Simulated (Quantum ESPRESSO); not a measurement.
# The (100) face of wurtzite ZnO (12-atom slab): surface electronic structure, part 2 of 3

How far below the vacuum do the levels of the (100) face of wurtzite ZnO (12-atom slab) lie, and where along the normal do they sit?

From the literature, measured:
- Work function, pristine mixed-terminated surface: 4.5 eV (laser photoelectron spectroscopy, secondary electron cutoff; hydrothermal single crystal, sputtered and annealed in UHV; Freshly annealed surface; illumination lowers the work function by a few 10 meV). “Local Aspects of Hydrogen-Induced Metallization of the ZnO(10\mathbf\overline10) Surface”, 2015, arxiv:1502.04869.
- Work function, clean annealed (10-10) surface: 4.4 eV (photoemission; single crystal, Ar sputtered and annealed in ultrahigh vacuum; 100 K; n-doped sample with donor-type surface defects; work function depends on surface preparation and band bending; value stated in passing in a figure caption). “Ultrafast generation and decay of a surface metal”, 2021, pmc:7881126.

Quantum ESPRESSO 7.5; DFT, PBEsol, plane waves, ultrasoft GBRV pseudopotentials, scalar-relativistic.

So far: Set-up; Relaxing the atoms; Self-consistent run; Planar potential and vacuum level.

### Step 5. Projected DOS and spectra

projwfc.x splits the states by atom and shell, which the spectra need, since each shell has its own cross section.

The input, projwfc.in:

```
&projwfc
  prefix = 'pes'
  outdir = './tmp'
  filpdos = 'pes'
  ngauss = 0
  degauss = 0.00882
  DeltaE = 0.05
  Emin = -29.15
  Emax = 12.85
/
```

On the command line:

```bash
$ OMP_NUM_THREADS=1 mpirun -n 4 projwfc.x -in projwfc.in > projwfc.out
```

Run time: 5.3 s. Hardware: 4 MPI ranks of Intel Xeon at 2.70GHz, shared host.

This step gave:

| Item | Value |
| --- | --- |
| zero of energy | valence-band maximum |
| gap from the DOS mesh | 1.002 eV |
| share of occupied states in no projected shell | 0.0017 of the occupied states in the window |

The DOS has structure finer than the step of the table below, so its rows give means over 1 eV, whole bins alone (the curve runs from -20.1 to 6.77 eV). Peaks (eV: height): total -6.5: 22.4, -5.7: 35.6, -5.0: 29.4, -4.7: 27.3; Zn 3d -6.5: 13.4, -5.7: 27.3, -5.0: 25.3, -4.7: 25.4; O 2p -6.5: 7.06, -5.7: 6.98, -1.4: 9.17, -0.9: 9.24; Zn 4p 4.9: 3.16, 5.2: 2.28, 5.6: 2.49, 6.2: 2.67; Zn 4s -3.8: 1.10, 5.6: 1.15, 6.3: 1.11, 6.7: 1.09.

The DOS by E, zero at the valence-band maximum; means over each step; values in states/eV/cell:

| E (eV) | total | Zn 3d | O 2p | Zn 4p | Zn 4s | O 2s |
| --- | --- | --- | --- | --- | --- | --- |
| -19 | 0.00976 | 1.6e-4 | 1.1e-5 | 0.00107 | 0.00158 | 0.00692 |
| -18 | 4.79 | 0.129 | 0.00372 | 0.786 | 0.303 | 3.57 |
| -17 | 7.18 | 0.249 | 0.0268 | 1.04 | 0.263 | 5.60 |
| -16 | 0.0108 | 4.4e-4 | 6.6e-5 | 0.00154 | 2.6e-4 | 0.00851 |
| -15 | 0 | 0 | 0 | 0 | 0 | 0 |
| -14 | 0 | 0 | 0 | 0 | 0 | 0 |
| -13 | 0 | 0 | 0 | 0 | 0 | 0 |
| -12 | 0 | 0 | 0 | 0 | 0 | 0 |
| -11 | 0 | 0 | 0 | 0 | 0 | 0 |
| -10 | 0 | 0 | 0 | 0 | 0 | 0 |
| -9 | 0 | 0 | 0 | 0 | 0 | 0 |
| -8 | 0 | 0 | 0 | 0 | 0 | 0 |
| -7 | 4.53 | 2.61 | 1.48 | 0.175 | 0.245 | 0.0180 |
| -6 | 23.3 | 16.7 | 5.34 | 0.636 | 0.583 | 0.0661 |
| -5 | 25.0 | 21.7 | 2.53 | 0.415 | 0.291 | 0.0528 |
| -4 | 14.0 | 10.7 | 2.24 | 0.306 | 0.621 | 0.160 |
| -3 | 7.05 | 2.72 | 3.14 | 0.546 | 0.443 | 0.187 |
| -2 | 9.48 | 2.40 | 5.83 | 0.783 | 0.296 | 0.135 |
| -1 | 10.6 | 2.16 | 7.64 | 0.580 | 0.125 | 0.0680 |
| 0 | 1.97 | 0.411 | 1.46 | 0.0680 | 0.0126 | 0.00444 |
| 1 | 0.104 | 0.00255 | 0.0214 | 0.00902 | 0.0497 | 0.0208 |
| 2 | 0.476 | 0.00980 | 0.116 | 0.107 | 0.151 | 0.0884 |
| 3 | 1.35 | 0.0187 | 0.330 | 0.438 | 0.325 | 0.219 |
| 4 | 2.47 | 0.0184 | 0.540 | 1.13 | 0.446 | 0.289 |
| 5 | 3.81 | 0.0242 | 0.574 | 2.06 | 0.572 | 0.302 |
| 6 | 5.03 | 0.0321 | 0.625 | 2.04 | 0.841 | 0.374 |

Sums over each group's atoms; a table of it gives point samples, which can step over narrow peaks. Table of DOS of the group by E, zero at the valence-band maximum; 7 of 25 lines; values in states/eV:

| E (eV) | other layers: Zn 3d | layer 3: Zn 3d | middle: Zn 3d | other layers: O 2p | layer 2: Zn 3d | layer 1: Zn 3d | layer 2: O 2p |
| --- | --- | --- | --- | --- | --- | --- | --- |
| -19 | 0 | 0 | 0 | 0 | 0 | 0 | 0 |
| -18 | 0.0931 | 0.0209 | 0.0209 | 0.00272 | 0.0207 | 0.0724 | 0.00196 |
| -17 | 0.107 | 0.0231 | 0.0231 | 0.0184 | 0.0614 | 0.0460 | 7.1e-4 |
| -16 | 0 | 0 | 0 | 0 | 0 | 0 | 0 |
| -15 | 0 | 0 | 0 | 0 | 0 | 0 | 0 |
| -14 | 0 | 0 | 0 | 0 | 0 | 0 | 0 |
| -13 | 0 | 0 | 0 | 0 | 0 | 0 | 0 |
| -12 | 0 | 0 | 0 | 0 | 0 | 0 | 0 |
| -11 | 0 | 0 | 0 | 0 | 0 | 0 | 0 |
| -10 | 0 | 0 | 0 | 0 | 0 | 0 | 0 |
| -9 | 0 | 0 | 0 | 0 | 0 | 0 | 0 |
| -8 | 0 | 0 | 0 | 0 | 0 | 0 | 0 |
| -7 | 0.0786 | 0.0144 | 0.0144 | 0.0535 | 0.0108 | 0.0679 | 0.0484 |
| -6 | 4.12 | 3.15 | 3.15 | 1.32 | 0.946 | 3.18 | 0.808 |
| -5 | 6.81 | 4.37 | 4.37 | 1.02 | 3.29 | 3.52 | 0.477 |
| -4 | 2.43 | 0.851 | 0.851 | 0.717 | 1.89 | 0.536 | 0.485 |
| -3 | 0.867 | 0.425 | 0.425 | 1.07 | 0.549 | 0.318 | 0.721 |
| -2 | 0.729 | 0.440 | 0.440 | 1.89 | 0.420 | 0.310 | 0.948 |
| -1 | 0.739 | 0.296 | 0.296 | 2.80 | 0.494 | 0.245 | 0.681 |
| 0 | 0.0591 | 0.00792 | 0.00792 | 0.177 | 0.0437 | 0.0154 | 0.0352 |
| 1 | 0.00121 | 1.7e-5 | 1.7e-5 | 0.00759 | 6.1e-4 | 6.0e-4 | 1.5e-4 |
| 2 | 0.00468 | 7.2e-4 | 7.2e-4 | 0.0429 | 0.00163 | 0.00306 | 0.0160 |
| 3 | 0.00690 | 4.6e-4 | 4.6e-4 | 0.0899 | 0.00134 | 0.00556 | 0.0362 |
| 4 | 0.00865 | 0.00132 | 0.00132 | 0.239 | 0.00170 | 0.00695 | 0.137 |
| 5 | 0.00640 | 0.00707 | 0.00707 | 0.206 | 0.00232 | 0.00408 | 0.108 |
| 6 | 0.00888 | 0.00616 | 0.00616 | 0.150 | 0.00462 | 0.00426 | 0.0725 |

This run's widths, added to any smearing of the DOS itself: Gaussian 0.15 eV, Lorentzian 0.2 eV plus 0.05 an eV of depth. Table of intensity by binding energy, zero at the valence-band maximum; values in % of the maximum within 13 eV:

| binding energy (eV) | 21.2 eV | 150 eV | 1486.7 eV | 5414.7 eV |
| --- | --- | --- | --- | --- |
| -1 | 2.47 | 1.000 | 0.886 | 1.19 |
| 0 | 15.8 | 3.92 | 2.85 | 3.47 |
| 1 | 98.9 | 20.7 | 14.0 | 18.8 |
| 2 | 75.9 | 20.4 | 16.6 | 27.0 |
| 3 | 45.0 | 21.4 | 20.5 | 34.9 |
| 4 | 41.2 | 50.1 | 50.7 | 64.3 |
| 5 | 55.7 | 97.6 | 97.9 | 97.4 |
| 6 | 72.3 | 74.0 | 72.1 | 79.2 |
| 7 | 19.9 | 16.4 | 15.8 | 20.1 |
| 8 | 3.75 | 3.62 | 3.60 | 4.55 |
| 9 | 1.72 | 1.75 | 1.80 | 2.52 |
| 10 | 1.02 | 1.08 | 1.18 | 1.94 |
| 11 | 0.685 | 0.775 | 0.923 | 1.85 |
| 12 | - | 0.626 | 0.847 | 2.10 |
| 13 | - | 0.581 | 0.925 | 2.77 |
| 14 | - | 0.652 | 1.24 | 4.33 |
| 15 | - | 0.993 | 2.23 | 8.57 |
| 16 | - | 2.66 | 6.61 | 26.8 |
| 17 | - | 8.88 | 23.1 | 95.3 |
| 18 | - | 7.00 | 18.7 | 78.3 |
| 19 | - | 2.04 | 5.31 | 22.1 |
| 20 | - | 0.756 | 1.86 | 7.54 |

Maxima picked by a test of local sharpness, so broad peaks and shoulders can be missing; peaks within 0.45 eV of a curve's cut are left out. Valence peaks, by row:

| photon energy (eV) | binding energy (eV) | height (% of the maximum within 13 eV) | main shell | its share (%) |
| --- | --- | --- | --- | --- |
| 21.2 | 5.704 | 81.35 | O 2p | 75.13 |
| 21.2 | 3.754 | 45.53 | O 2p | 82.15 |
| 21.2 | 1.404 | 99.8 | O 2p | 96.44 |
| 21.2 | 0.9541 | 100 | O 2p | 97.13 |
| 150 | 17.1 | 8.998 | O 2s | 89.31 |
| 150 | 5.554 | 100 | Zn 3d | 94.18 |
| 150 | 4.854 | 98.8 | Zn 3d | 96.82 |
| 150 | 2.454 | 20.97 | Zn 3d | 69.72 |
| 150 | 1.454 | 22.85 | Zn 3d | 58.27 |
| 1487 | 17.15 | 23.66 | O 2s | 92.63 |
| 1487 | 5.554 | 98.17 | Zn 3d | 97.18 |
| 1487 | 4.804 | 100 | Zn 3d | 98.01 |
| 1487 | 1.454 | 16.68 | Zn 3d | 81.53 |
| 5415 | 17.2 | 97.79 | O 2s | 92.11 |
| 5415 | 5.604 | 100 | Zn 3d | 84.1 |
| 5415 | 4.804 | 98.84 | Zn 3d | 87.73 |

The intensity has structure finer than the step of the table below, so its rows give means over 1 eV, whole bins alone (the curve runs from -20.1 to 1.47 eV). Peaks (eV: height): O K -5.8: 61.5, -1.2: 99.9; O K, E along x -5.9: 62.0, -1.5: 87.3; O K, E along y -5.9: 70.5, -1.3: 112; O K, E along z -5.7: 52.1, -0.8: 123; Zn L-alpha -5.1: 99.9.

Shapes are the site's partial DOS without matrix elements, which overweights lines from ligand s bands. Intensity against emission energy less the core level's binding energy, zero at the valence-band maximum; means over each step; values in % of the unpolarised maximum:

```
emission energy less the core level's binding energy (eV)    O K  O K, E along x  O K, E along y  O K, E along z  Zn L-alpha
                                                      -19  0.122           0.108           0.134           0.125       0.501
                                                      -18  0.190           0.133           0.204           0.233       0.845
                                                      -17  0.301           0.156           0.281           0.467        1.01
                                                      -16  0.243           0.174           0.234           0.321       0.764
                                                      -15  0.209           0.204           0.213           0.211       0.645
                                                      -14  0.241           0.252           0.249           0.222       0.711
                                                      -13  0.300           0.322           0.312           0.267       0.871
                                                      -12  0.392           0.427           0.410           0.340        1.13
                                                      -11  0.544           0.600           0.570           0.461        1.57
                                                      -10  0.820           0.922           0.864           0.673        2.34
                                                       -9   1.44            1.67            1.52            1.12        3.97
                                                       -8   3.85            4.85            4.07            2.63        8.75
                                                       -7   24.6            32.2            26.1            15.3        29.4
                                                       -6   57.6            60.8            65.2            46.9        75.1
                                                       -5   40.6            42.8            41.1            38.0        97.0
                                                       -4   33.5            35.2            31.8            33.5        63.6
                                                       -3   48.7            50.0            43.8            52.5        28.4
                                                       -2   79.5            77.3            82.5            78.7        18.3
                                                       -1   92.9            75.4            92.3             111        13.4
                                                        0   30.9            28.6            21.9            42.2        6.09
```

Sums over each group's atoms; left-over states aren't shared out by site. Site centres, by row:

```
       group  element  shell  occupied states  centre of occupied part (eV)  centre up to the window's top (eV)
     layer 1       Zn     4p           0.8017                        -8.251                              0.8506
     layer 1       Zn     4s           0.5597                        -6.449                             -0.7283
     layer 1        O     2p            4.957                         -2.47                              -1.945
     layer 1       Zn     3d            9.948                        -5.349                              -5.322
     layer 1        O     2s            1.656                        -15.85                              -13.63
     layer 2        O     2s            1.635                        -17.03                               -14.2
     layer 2       Zn     4s           0.5179                        -6.705                              -1.822
     layer 2       Zn     4p           0.9203                        -8.086                              -2.778
     layer 2        O     2p            4.953                        -3.758                              -3.082
     layer 2       Zn     3d            9.958                        -4.359                              -4.347
     layer 3       Zn     4s           0.5145                        -6.778                              -1.701
     layer 3       Zn     4p           0.9463                        -8.403                              -2.317
     layer 3        O     2s            1.646                         -16.4                              -13.78
     layer 3       Zn     3d            9.962                        -4.854                              -4.837
     layer 3        O     2p            4.935                        -3.158                              -2.608
      middle       Zn     3d            9.962                        -4.854                              -4.837
      middle        O     2p            4.935                        -3.158                              -2.608
      middle       Zn     4p           0.9463                        -8.403                              -2.317
      middle       Zn     4s           0.5145                        -6.778                              -1.701
      middle        O     2s            1.646                         -16.4                              -13.78
other layers       Zn     4s            1.078                        -6.572                              -1.194
other layers       Zn     4p            1.722                        -8.162                             -0.5121
other layers        O     2p            9.909                        -3.114                              -2.515
other layers       Zn     3d            19.91                        -4.853                              -4.835
other layers        O     2s            3.291                        -16.43                              -13.92
```

Window up to 6.8 eV. Shell moments, by row:

| element | shell | occupied states an atom | centre of occupied part (eV) | rms width of occupied part (eV) | centre up to the window's top (eV) | rms width up to the window's top (eV) |
| --- | --- | --- | --- | --- | --- | --- |
| Zn | 4p | 0.8894 | -8.248 | 6.834 | -1.046 | 8.146 |
| Zn | 4s | 0.5307 | -6.639 | 5.324 | -1.35 | 7.021 |
| O | 2s | 1.646 | -16.42 | 3.643 | -13.87 | 7.677 |
| Zn | 3d | 9.956 | -4.854 | 1.652 | -4.835 | 1.703 |
| O | 2p | 4.948 | -3.128 | 2.126 | -2.546 | 2.924 |

The broadened DOS, unweighted empty DOS by E, zero at the valence-band maximum; read off at these points:

| E (eV) | broadened DOS, unweighted empty DOS (states/eV/cell) |
| --- | --- |
| 0.25 | 3.9e-4 |
| 0.50 | 0.00725 |
| 0.75 | 0.0414 |
| 1.00 | 0.0951 |
| 1.25 | 0.177 |
| 1.50 | 0.320 |
| 1.75 | 0.412 |
| 2.00 | 0.459 |
| 2.25 | 0.569 |
| 2.50 | 0.924 |
| 2.75 | 1.24 |
| 3.00 | 1.21 |
| 3.25 | 1.36 |
| 3.50 | 1.57 |
| 3.75 | 1.69 |
| 4.00 | 2.48 |
| 4.25 | 3.24 |
| 4.50 | 3.50 |
| 4.75 | 3.87 |
| 5.00 | 3.95 |
| 5.25 | 3.91 |
| 5.50 | 4.30 |
| 5.75 | 4.33 |
| 6.00 | 4.81 |

The spectra weight each projected shell by its atomic cross section (Dirac–Hartree–Slater) and angular factor, for linear light with the analyser at 0° from the polarisation. Broadening, on top of any smearing of the DOS itself: a Gaussian of 0.15 eV and a Lorentzian of 0.2 eV plus 0.05 times the binding energy (full widths). Each atom is damped by exp[−depth/(λ cos θ)], θ = 0° from the normal, λ from the universal curve. Curves are cut 10 eV under the photon energy, above any shell that the free atom's threshold puts out of reach, or at the lower edge of the window: 11.2 eV at 21.2 eV, 20.2 eV at 150 eV, 20.2 eV at 1486.7 eV and 20.2 eV at 5414.7 eV. Dipole terms alone, which is rough above 3 keV; no background, satellites or final-state effects.

Share of each shell in the spectrum's area (%), by photon energy:

```csv
shell,21.2 eV,150 eV,1486.7 eV,5414.7 eV
Zn 4p,0.7,0.1,0.8,1.8
Zn 4s,0.1,0.2,2.3,14.9
O 2s,0.0,6.5,16.5,40.6
Zn 3d,13.8,82.5,78.8,41.7
O 2p,85.5,10.7,1.7,0.9
```

Cross sections used, in Mb an electron:

| shell | 21.2 eV | 150 eV | 1486.7 eV | 5414.7 eV |
| --- | --- | --- | --- | --- |
| Zn 4p | 0.12 | 0.0038 | 9.7e-5 | 2.9e-6 |
| Zn 4s | 0.018 | 0.016 | 4.0e-4 | 2.8e-5 |
| O 2s | - | 0.15 | 9.4e-4 | 2.4e-5 |
| Zn 3d | 0.39 | 0.51 | 0.0011 | 8.0e-6 |
| O 2p | 2.7 | 0.098 | 6.3e-5 | 4.6e-7 |

(Part 2 of 3 ends here.)

[Logs are printed without paths, hosts, clocks, repeated set-up lines and the standing remarks that a program may print on its own settings, such as how far it seeks lower states.]

[Hosts, paths, dates, database ids (printed as entryN), source tags and the programs' standing remarks are cut or masked in the printed files.]

[Maps of the electrostatic potential energy from the unnamed code leave out the sawtooth potential of an applied field or a dipole correction, so their vacuum need not be flat; work functions include it.]
